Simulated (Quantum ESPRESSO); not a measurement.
# BN (P6_3/mmc): potentials for phonons, part 2 of 3

Wanted: the same phonon run on BN (P6_3/mmc) at several levels.

Quantum ESPRESSO 7.5; DFT LDA, scalar-relativistic, plane waves, PseudoDojo norm-conserving pseudopotentials.

So far. Step 2 (A probe with smearing): A gap of 4.3 eV opens on this mesh, so the crystal is taken as an insulator; the start stands at -3.6 GPa. Step 5 (Self-consistent run for the response): The cell stands at -0.052 GPa, close enough for phonons.

The database entry behind the starting cell differs from later determinations by our own check (about 0.3 % short, minor phase), so it need not match the best structure at ambient conditions.

**6. Linear response at Γ**

At q = 0 one unit cell holds all displacements; symmetry groups them into irreducible representations that are solved one by one. The response to a field gives ε∞ and the Born charges, which polar modes need.

ph.in reads:

```
phonons
&inputph
   prefix = 'x'
   outdir = './tmp'
   fildyn = 'g.dyn'
   tr2_ph = 1.0d-18
   epsil = .true.
/
0.000000000000 0.000000000000 0.000000000000
```

Launch:

```console
$ OMP_NUM_THREADS=1 mpirun -n 4 ph.x -nk 4 -in ph.in > ph.out
```

Output:

```text
[banners, grids, parts of the stress and lines that vanish by symmetry left out]
[banner, memory and clock lines left out]
Program PHONON v.7.5

     ./tmp/x.save/

     IMPORTANT: XC functional enforced from input :
     Exchange-correlation= PW
                           (   1   4   0   0   0   0   0)
     Any further DFT definition will be discarded
     Please, verify this is what you really want

     G-vector sticks info

     Reading collected, re-writing distributed wavefunctions in ./tmp/

     Number and degeneracy of irreps per q-point
       N         xq(1)         xq(2)         xq(3)   N irreps
       1   0.000000000   0.000000000   0.000000000       8
        1   1   2   2   1   1   2   2

     Calculation of q =    0.0000000   0.0000000   0.0000000

     phonons

     bravais-lattice index     =            4
     lattice parameter (alat)  =       4.7010  a.u.
     unit-cell volume          =     230.2595 (a.u.)^3
     number of atoms/cell      =            4
     number of atomic types    =            2
     kinetic-energy cut-off    =      72.0000  Ry
     charge density cut-off    =     288.0000  Ry
     convergence threshold     =      1.0E-18
     beta                      =       0.7000
     number of iterations used =            4
     Exchange-correlation= PW
                           (   1   4   0   0   0   0   0)

     celldm(1)=    4.70097  celldm(2)=    0.00000  celldm(3)=    2.55932
     celldm(4)=    0.00000  celldm(5)=    0.00000  celldm(6)=    0.00000

     crystal axes: (cart. coord. in units of alat)
               a(1) = (  1.0000  0.0000  0.0000 )
               a(2) = ( -0.5000  0.8660  0.0000 )
               a(3) = (  0.0000  0.0000  2.5593 )

     reciprocal axes: (cart. coord. in units 2 pi/alat)
               b(1) = (  1.0000  0.5774 -0.0000 )
               b(2) = (  0.0000  1.1547  0.0000 )
               b(3) = (  0.0000 -0.0000  0.3907 )

     Atoms inside the unit cell:

     Cartesian axes

     site n.  atom      mass           positions (alat units)
        1  B      10.8100   tau(    1) = (   -0.00000    0.57735    0.63983  )
        2  B      10.8100   tau(    2) = (    0.50000    0.28868    1.91949  )
        3  N      14.0070   tau(    3) = (   -0.00000    0.57735    1.91949  )
        4  N      14.0070   tau(    4) = (    0.50000    0.28868    0.63983  )

     Computing dynamical matrix for
                    q = (   0.0000000   0.0000000   0.0000000 )

     25 Sym.Ops. (with q -> -q+G )

     G cutoff =  161.2160  (  19025 G-vectors)     FFT grid: ( 25, 25, 72)
     number of k points=    36
                       cart. coord. in units 2pi/alat
        k(    1) = (   0.0000000   0.0000000   0.0000000), wk =   0.0061728
        k(    2) = (   0.0000000   0.0000000   0.0976823), wk =   0.0123457
        k(    3) = (   0.0000000   0.0000000  -0.1953646), wk =   0.0061728
        [... further k-points left out ...]

     PseudoPot. # 1 for B  read from file:
     ./pseudo/B.upf
     Pseudo is Norm-conserving + core correction, Zval =  3.0
     Using radial grid of 1498 points,  4 beta functions with:
                l(1) =   0
                l(2) =   0
                l(3) =   1
                l(4) =   1

     PseudoPot. # 2 for N  read from file:
     ./pseudo/N.upf
     Pseudo is Norm-conserving + core correction, Zval =  5.0
     Using radial grid of 1058 points,  4 beta functions with:
                l(1) =   0
                l(2) =   0
                l(3) =   1
                l(4) =   1

     Mode symmetry, D_6h(6/mmm) point group:

     Electric field:
     Dielectric constant
     Born effective charges as d Force / d E

     Atomic displacements:
     There are    8 irreducible representations

     Representation     1      1 modes -  To be done

     Representation     2      1 modes -  To be done

     Representation     3      2 modes -  To be done

     Representation     4      2 modes -  To be done

     Representation     5      1 modes -  To be done

     Representation     6      1 modes -  To be done

     Representation     7      2 modes -  To be done

     Representation     8      2 modes -  To be done

     Alpha used in Ewald sum =   2.8000

     Electric Fields Calculation

      iter #   1   av.it.:   6.6
      thresh= 1.000E-02 alpha_mix =  0.700 |ddv_scf|^2 =  5.329E-07

      iter #   2   av.it.:  10.5
      thresh= 7.300E-05 alpha_mix =  0.700 |ddv_scf|^2 =  1.959E-08

      iter #   3   av.it.:   9.9
      thresh= 1.400E-05 alpha_mix =  0.700 |ddv_scf|^2 =  1.222E-10

      iter #   4   av.it.:  11.1
      thresh= 1.105E-06 alpha_mix =  0.700 |ddv_scf|^2 =  4.149E-12

      iter #   5   av.it.:  10.9
      thresh= 2.037E-07 alpha_mix =  0.700 |ddv_scf|^2 =  2.836E-14

      iter #   6   av.it.:  11.5
      thresh= 1.684E-08 alpha_mix =  0.700 |ddv_scf|^2 =  6.964E-16

      iter #   7   av.it.:  11.8
      thresh= 2.639E-09 alpha_mix =  0.700 |ddv_scf|^2 =  3.114E-18

      iter #   8   av.it.:  11.7
      thresh= 1.765E-10 alpha_mix =  0.700 |ddv_scf|^2 =  2.633E-20

     End of electric fields calculation

          Dielectric constant in cartesian axis

          (       4.904583443       0.000000000       0.000000000 )
          (      -0.000000000       4.904583443       0.000000000 )
          (       0.000000000      -0.000000000       2.943458074 )

          Effective charges (d Force / dE) in cartesian axis without acoustic sum rule applied (asr)

           atom    1  B     Mean Z*:        2.08683
      Ex  (        2.69860       -0.00000        0.00000 )
      Ey  (       -0.00000        2.69860       -0.00000 )
      Ez  (        0.00000        0.00000        0.86329 )
           atom    2  B     Mean Z*:        2.08683
      Ex  (        2.69860       -0.00000        0.00000 )
      Ey  (       -0.00000        2.69860       -0.00000 )
      Ez  (        0.00000        0.00000        0.86329 )
           atom    3  N     Mean Z*:       -2.08681
      Ex  (       -2.69869        0.00000       -0.00000 )
      Ey  (        0.00000       -2.69869       -0.00000 )
      Ez  (        0.00000        0.00000       -0.86305 )
           atom    4  N     Mean Z*:       -2.08681
      Ex  (       -2.69869        0.00000        0.00000 )
      Ey  (        0.00000       -2.69869        0.00000 )
      Ez  (        0.00000        0.00000       -0.86305 )

          Effective charges Sum: Mean:        0.00004
             -0.00018        0.00000        0.00000
              0.00000       -0.00018        0.00000
             -0.00000       -0.00000        0.00047

          Effective charges (d Force / dE) in cartesian axis with asr applied:
           atom    1  B     Mean Z*:        2.08682
      E*x (        2.69865       -0.00000        0.00000 )
      E*y (       -0.00000        2.69865       -0.00000 )
      E*z (       -0.00000        0.00000        0.86317 )
           atom    2  B     Mean Z*:        2.08682
      E*x (        2.69865       -0.00000        0.00000 )
      E*y (       -0.00000        2.69865        0.00000 )
      E*z (       -0.00000       -0.00000        0.86317 )
           atom    3  N     Mean Z*:       -2.08682
      E*x (       -2.69865        0.00000       -0.00000 )
      E*y (        0.00000       -2.69865       -0.00000 )
      E*z (        0.00000        0.00000       -0.86317 )
           atom    4  N     Mean Z*:       -2.08682
      E*x (       -2.69865        0.00000        0.00000 )
      E*y (        0.00000       -2.69865        0.00000 )
      E*z (       -0.00000       -0.00000       -0.86317 )

     Representation #   1 mode #   1

     Self-consistent Calculation

      iter #   1   av.it.:   6.2
      thresh= 1.000E-02 alpha_mix =  0.700 |ddv_scf|^2 =  3.669E-05

      iter #   2   av.it.:   9.3
      thresh= 6.057E-04 alpha_mix =  0.700 |ddv_scf|^2 =  4.229E-05

      iter #   3   av.it.:   8.7
      thresh= 6.503E-04 alpha_mix =  0.700 |ddv_scf|^2 =  6.139E-10

      iter #   4   av.it.:   9.3
      thresh= 2.478E-06 alpha_mix =  0.700 |ddv_scf|^2 =  1.723E-11

      iter #   5   av.it.:   9.4
      thresh= 4.151E-07 alpha_mix =  0.700 |ddv_scf|^2 =  1.469E-13

      iter #   6   av.it.:   8.9
      thresh= 3.833E-08 alpha_mix =  0.700 |ddv_scf|^2 =  3.599E-16

[...]
End of self-consistent calculation

     Convergence has been achieved

     Representation #   2 mode #   2

     Self-consistent Calculation

[...]
End of self-consistent calculation

     Convergence has been achieved

     Representation #   3 modes #   3   4

     Self-consistent Calculation

[...]
End of self-consistent calculation

     Convergence has been achieved

     Representation #   4 modes #   5   6

     Self-consistent Calculation

[...]
End of self-consistent calculation

     Convergence has been achieved

     Representation #   5 mode #   7

     Self-consistent Calculation

[...]
End of self-consistent calculation

     Convergence has been achieved

     Representation #   6 mode #   8

     Self-consistent Calculation

[...]
End of self-consistent calculation

     Convergence has been achieved

     Representation #   7 modes #   9  10

     Self-consistent Calculation

[...]
iter #   7   av.it.:  11.0
      thresh= 1.641E-10 alpha_mix =  0.700 |ddv_scf|^2 =  1.943E-19

     End of self-consistent calculation

     Convergence has been achieved

     Representation #   8 modes #  11  12

     Self-consistent Calculation

      iter #   1   av.it.:   5.8
      thresh= 1.000E-02 alpha_mix =  0.700 |ddv_scf|^2 =  2.042E-08

      iter #   2   av.it.:  11.2
      thresh= 1.429E-05 alpha_mix =  0.700 |ddv_scf|^2 =  2.482E-10

      iter #   3   av.it.:  10.9
      thresh= 1.575E-06 alpha_mix =  0.700 |ddv_scf|^2 =  9.146E-12

      iter #   4   av.it.:  11.0
      thresh= 3.024E-07 alpha_mix =  0.700 |ddv_scf|^2 =  1.765E-13

      iter #   5   av.it.:  10.7
      thresh= 4.201E-08 alpha_mix =  0.700 |ddv_scf|^2 =  2.980E-16

      iter #   6   av.it.:  11.4
      thresh= 1.726E-09 alpha_mix =  0.700 |ddv_scf|^2 =  6.979E-19

     End of self-consistent calculation

     Convergence has been achieved

     Number of q in the star =    1
     List of q in the star:
          1   0.000000000   0.000000000   0.000000000

          Dielectric constant in cartesian axis

          (       4.904583443       0.000000000       0.000000000 )
          (      -0.000000000       4.904583443       0.000000000 )
          (       0.000000000      -0.000000000       2.943458074 )

          Effective charges (d Force / dE) in cartesian axis without acoustic sum rule applied (asr)

           atom    1  B     Mean Z*:        2.08683
      Ex  (        2.69860       -0.00000        0.00000 )
      Ey  (       -0.00000        2.69860       -0.00000 )
      Ez  (        0.00000        0.00000        0.86329 )
           atom    2  B     Mean Z*:        2.08683
      Ex  (        2.69860       -0.00000        0.00000 )
      Ey  (       -0.00000        2.69860       -0.00000 )
      Ez  (        0.00000        0.00000        0.86329 )
           atom    3  N     Mean Z*:       -2.08681
      Ex  (       -2.69869        0.00000       -0.00000 )
      Ey  (        0.00000       -2.69869       -0.00000 )
      Ez  (        0.00000        0.00000       -0.86305 )
           atom    4  N     Mean Z*:       -2.08681
      Ex  (       -2.69869        0.00000        0.00000 )
      Ey  (        0.00000       -2.69869        0.00000 )
      Ez  (        0.00000        0.00000       -0.86305 )

          Effective charges Sum: Mean:        0.00004
             -0.00018        0.00000        0.00000
              0.00000       -0.00018        0.00000
             -0.00000       -0.00000        0.00047

          Effective charges (d Force / dE) in cartesian axis with asr applied:
           atom    1  B     Mean Z*:        2.08682
      E*x (        2.69865       -0.00000        0.00000 )
      E*y (       -0.00000        2.69865       -0.00000 )
      E*z (       -0.00000        0.00000        0.86317 )
           atom    2  B     Mean Z*:        2.08682
      E*x (        2.69865       -0.00000        0.00000 )
      E*y (       -0.00000        2.69865        0.00000 )
      E*z (       -0.00000       -0.00000        0.86317 )
           atom    3  N     Mean Z*:       -2.08682
      E*x (       -2.69865        0.00000       -0.00000 )
      E*y (        0.00000       -2.69865       -0.00000 )
      E*z (        0.00000        0.00000       -0.86317 )
           atom    4  N     Mean Z*:       -2.08682
      E*x (       -2.69865        0.00000        0.00000 )
      E*y (        0.00000       -2.69865        0.00000 )
      E*z (       -0.00000       -0.00000       -0.86317 )

     Diagonalizing the dynamical matrix

     q = (    0.000000000   0.000000000   0.000000000 )

 **************************************************************************
     freq (    1) =      -0.065747 [THz] =      -2.193084 [cm-1]
     freq (    2) =      -0.065747 [THz] =      -2.193084 [cm-1]
     freq (    3) =      -0.045766 [THz] =      -1.526585 [cm-1]
     freq (    4) =       1.653047 [THz] =      55.139717 [cm-1]
     freq (    5) =       1.653047 [THz] =      55.139717 [cm-1]
     freq (    6) =       3.849174 [THz] =     128.394610 [cm-1]
     freq (    7) =      22.469982 [THz] =     749.517937 [cm-1]
     freq (    8) =      24.476111 [THz] =     816.435178 [cm-1]
     freq (    9) =      41.610562 [THz] =    1387.978957 [cm-1]
     freq (   10) =      41.610562 [THz] =    1387.978957 [cm-1]
     freq (   11) =      41.613086 [THz] =    1388.063130 [cm-1]
     freq (   12) =      41.613086 [THz] =    1388.063130 [cm-1]
 **************************************************************************

     Mode symmetry, D_6h(6/mmm) point group:

     freq (   1-   2) =         -2.2  [cm-1]   --> E_1u            I
     freq (   3-   3) =         -1.5  [cm-1]   --> A_2u            I
     freq (   4-   5) =         55.1  [cm-1]   --> E_2g            R
     freq (   6-   6) =        128.4  [cm-1]   --> B_1g
     freq (   7-   7) =        749.5  [cm-1]   --> A_2u            I
     freq (   8-   8) =        816.4  [cm-1]   --> B_1g
     freq (   9-  10) =       1388.0  [cm-1]   --> E_1u            I
     freq (  11-  12) =       1388.1  [cm-1]   --> E_2g            R
```

Run time: 83 s. Hardware: 4 MPI ranks of Arm Neoverse V2, shared host.

This step gave:

```yaml
miss_of_the_charge_sum_rule: 4.80e-4 e
largest_acoustic_frequency_at_the_zone_centre_before_the_sum_rule: -2.19 cm⁻¹
highest_optical_zone_centre_mode_no_lo_to_term: 1388 cm⁻¹
lowest_optical_zone_centre_mode: 55.14 cm⁻¹
mean_high_frequency_dielectric_constant: 4.251
largest_born_charge_in_size_third_of_the_trace: 2.087 e
```

Born charge (rows field, columns displacement), before the sum rule (e), principal values of the symmetric part by kind of site:

| atom | atoms with these values | low | middle | high | mean |
| --- | --- | --- | --- | --- | --- |
| B1 | 2 | 0.86 | 2.70 | 2.70 | 2.09 |
| N3 | 2 | -2.70 | -2.70 | -0.86 | -2.09 |

In full for N3:

```
-2.70  0.00  0.00
 0.00 -2.70  0.00
 0.00  0.00 -0.86
```

High-frequency dielectric tensor:

```
4.90 0.00 0.00
0.00 4.90 0.00
0.00 0.00 2.94
```

The acoustic modes at Γ come out as far as 2.2 cm⁻¹ from zero, where they should vanish, a small numerical error; the Born charges miss their sum rule by 4.8e-4 e, which is good.

**7. Zone-centre analysis**

A rigid shift of the crystal must cost nothing, but grids and finite bases break this; the acoustic sum rule is imposed before the matrix is diagonalised again. With Born charges the intensities follow, and the static dielectric tensor.

dynmat.in reads:

```
&input
   fildyn = 'g.dyn'
   asr = 'crystal'
   fileig = 'dynmat.eig'
   lperm = .true.
/
```

Launch:

```console
$ dynmat.x -in dynmat.in > dynmat.out
```

Output:

```text
[banner, memory and clock lines left out]
Program DYNMAT v.7.5

     Reading Dynamical Matrix from file g.dyn
     ...Force constants read
     ...epsilon and Z* read
     Acoustic Sum Rule: || Z*(ASR) - Z*(orig)|| =    2.671327E-04
     Acoustic Sum Rule: ||dyn(ASR) - dyn(orig)||=    8.088033E-06
     A direction for q was not specified:TO-LO splitting will be absent

     Polarizability (A^3 units)
     multiply by 0.479933 for Clausius-Mossotti correction
        10.601952   -0.000000    0.000000
         0.000000   10.601952   -0.000000
         0.000000    0.000000    5.276990

     IR activities are in (D/A)^2/amu units

# mode   [cm-1]    [THz]      IR
    1     -0.00   -0.0000    0.0000
    2     -0.00   -0.0000    0.0000
    3      0.00    0.0000    0.0000
    4     55.14    1.6530    0.0000
    5     55.14    1.6530    0.0000
    6    128.39    3.8492    0.0000
    7    749.52   22.4700    5.6347
    8    816.44   24.4761    0.0000
    9   1387.98   41.6106   55.0769
   10   1387.98   41.6106   55.0769
   11   1388.06   41.6131    0.0000
   12   1388.06   41.6131    0.0000

Electronic dielectric permittivity tensor (relative, adimensional)
         4.904583   -0.000000    0.000000
         0.000000    4.904583   -0.000000
         0.000000    0.000000    2.943458

 ... with zone-center polar mode contributions
         6.691630    0.000000    0.000000
         0.000000    6.691630   -0.000000
         0.000000   -0.000000    3.570419

[end of the log left out, with the tail of the file of modes that dynmat.x writes under the same name]
```

Elapsed: 0.47 s, on 1 thread.

Read from the output:

- mean static dielectric constant: 5.651

Unit eigenvectors of the mass-weighted matrix after the sum rule; no LO-TO term. The modes at Γ (shares of kinetic energy by element, %):

| mode | frequency (cm⁻¹) | B % | N % |
| --- | --- | --- | --- |
| 1 | 0.0 | 44 | 56 |
| 2 | 0.0 | 44 | 56 |
| 3 | 0.0 | 44 | 56 |
| 4 | 55.1 | 44 | 56 |
| 5 | 55.1 | 44 | 56 |
| 6 | 128.4 | 44 | 56 |
| 7 | 749.5 | 56 | 44 |
| 8 | 816.4 | 56 | 44 |
| 9 | 1388.0 | 56 | 44 |
| 10 | 1388.0 | 56 | 44 |
| 11 | 1388.1 | 56 | 44 |
| 12 | 1388.1 | 56 | 44 |

Displacements in mode 5 (55.1 cm⁻¹), the largest set to 1:
```
B1   0.79 -1.00  0.00
B2  -0.79  1.00  0.00
N3  -0.79  1.00  0.00
N4   0.79 -1.00  0.00
```

Displacements in mode 11 (1388.1 cm⁻¹), the largest set to 1:
```
B1  -0.01  1.00  0.00
B2   0.01 -1.00  0.00
N3  -0.01  0.77  0.00
N4   0.01 -0.77  0.00
```

Degenerate modes summed, no LO-TO term. Infrared lines, with heights relative to the strongest:

| position (cm⁻¹) | lines merged | IR intensity, relative |
| --- | --- | --- |
| 55 | 2 | 0.0 |
| 128 | 1 | 0.0 |
| 750 | 1 | 5.1 |
| 816 | 1 | 0.0 |
| 1388 | 4 | 100 |

Static dielectric tensor (ions relaxed, fixed cell):

```
6.69 0.00 0.00
0.00 6.69 0.00
0.00 0.00 3.57
```

The rule moves no optical mode by more than 0.1 cm⁻¹.

**8. The LO-TO splitting (1 0 0)**

A longitudinal polar mode sets up a macroscopic field that stiffens it; the term hangs on the direction from which q goes to zero.

dynmat.in reads:

```
&input
   fildyn = 'g.dyn'
   asr = 'crystal'
   fileig = 'dynmat.eig'
   q(1) = 1.0
   q(2) = 0.0
   q(3) = 0.0
/
```

Launch:

```console
$ dynmat.x -in dynmat.in > dynmat.out
```

Output:

```text
[banner, memory and clock lines left out]
Program DYNMAT v.7.5

     Reading Dynamical Matrix from file g.dyn
     ...Force constants read
     ...epsilon and Z* read
     Acoustic Sum Rule: || Z*(ASR) - Z*(orig)|| =    2.671327E-04
     Acoustic Sum Rule: ||dyn(ASR) - dyn(orig)||=    8.088033E-06

     Polarizability (A^3 units)
     multiply by 0.479933 for Clausius-Mossotti correction
        10.601952   -0.000000    0.000000
         0.000000   10.601952   -0.000000
         0.000000    0.000000    5.276990

     IR activities are in (D/A)^2/amu units

# mode   [cm-1]    [THz]      IR
    1      0.00    0.0000    0.0000
    2      0.00    0.0000    0.0000
    3      0.00    0.0000    0.0000
    4     55.14    1.6530    0.0000
    5     55.14    1.6530    0.0000
    6    128.39    3.8492    0.0000
    7    749.52   22.4700    5.6347
    8    816.44   24.4761    0.0000
    9   1387.98   41.6106   55.0769
   10   1388.06   41.6131    0.0000
   11   1388.06   41.6131    0.0000
   12   1621.24   48.6036   55.0769

[end of the log left out, with the tail of the file of modes that dynmat.x writes under the same name]
```

Elapsed: 0.47 s, on 1 thread.

Read from the output:

- highest mode moved by the LO-TO term: 1621 cm⁻¹

Zone-centre frequencies as printed; negative means imaginary. Modes:

| mode | frequency (cm⁻¹) |
| --- | --- |
| 1 | 0 |
| 2 | 0 |
| 3 | 0 |
| 4 | 55.14 |
| 5 | 55.14 |
| 6 | 128.4 |
| 7 | 749.5 |
| 8 | 816.4 |
| 9 | 1388 |
| 10 | 1388 |
| 11 | 1388 |
| 12 | 1621 |

The field moves one mode, from 1388 to 1621 cm⁻¹; the others stay.

[end of part 2 of 3]

[Host names and launcher messages were left out of these logs when they were recorded.]

[Logs are printed without paths, hosts, clocks, repeated set-up lines and the standing remarks that a program may print on its own settings, such as how far it seeks lower states.]

[Hosts, paths, dates, database ids (printed as entryN), source tags and the programs' standing remarks are cut or masked in the printed files.]
